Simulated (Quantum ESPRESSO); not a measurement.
## Ca2Si: pressure against volume, fitted and tested on a withheld row

System: Ca2Si, 2 Ca and 1 Si in the cell, space group Fm-3m. From the study “Ca2Si (Fm-3m): zone-centre phonons”.

Method: DFT LDA, scalar-relativistic, plane waves, PseudoDojo norm-conserving pseudopotentials (Quantum ESPRESSO 7.5). Settings shared by all rows: cutoff 79 Ry, 8×8×8 k-mesh, fixed occupations, SCF threshold 1.00e-12 Ry. The structure comes from a database and need not be the phase that is stable at ambient conditions.

Each row is one run; the cell is scaled evenly and the fractional positions agree within 0.0002.

Computed values, one withheld (times on 4 MPI ranks of Intel Xeon Platinum 8488C (Sapphire Rapids), shared host):

```csv
volume (Å³/atom),pressure (GPa),time
26.857,2.915,19 s
27.714,1.351,19 s
28.571,-0.001,19 s
29.428,?,20 s
30.285,-2.180,19 s
```

**Question.** Choose a law, fit it, and give the withheld pressure (volume = 29.428 Å³/atom).

**Law.** The bulk modulus is B = −dP/d ln V, and it changes with volume, so the pressure is fitted as a parabola in u = ln(V/28.571). In symbols, P = c0 + c1 u + c2 u², with pressure in GPa.

**Fit.** Least squares on 4 rows gives c0 = -0.003628, c1 = -42.1052 and c2 = 81.6545.

```csv
volume (Å³/atom),u,computed,fit,computed − fit
26.857,-0.061866,2.915,2.9138,0.0012
27.714,-0.030455,1.351,1.3544,-0.0034
28.571,0,-0.001,-0.0036,0.0026
30.285,0.05826,-2.180,-2.1795,-0.0005
```

At V = 28.571, where u = 0, the slope gives B = −dP/d ln V = 42.1 GPa. The fit crosses zero pressure at u = -8.6e-5, V = 28.57 Å³/atom.

**Prediction.** At volume = 29.428 Å³/atom, u = 0.029554, so the law predicts -1.1767 GPa. The computed value is -1.170 GPa, 0.0067 above the prediction (0.6 % of it). The row lies between fitted rows, so this is an interpolation.

[Host names and launcher messages were left out of these logs when they were recorded.]

[Logs are printed without paths, hosts, clocks, repeated set-up lines and the standing remarks that a program may print on its own settings, such as how far it seeks lower states.]

[Hosts, paths, dates, database ids (printed as entryN), source tags and the programs' standing remarks are cut or masked in the printed files.]
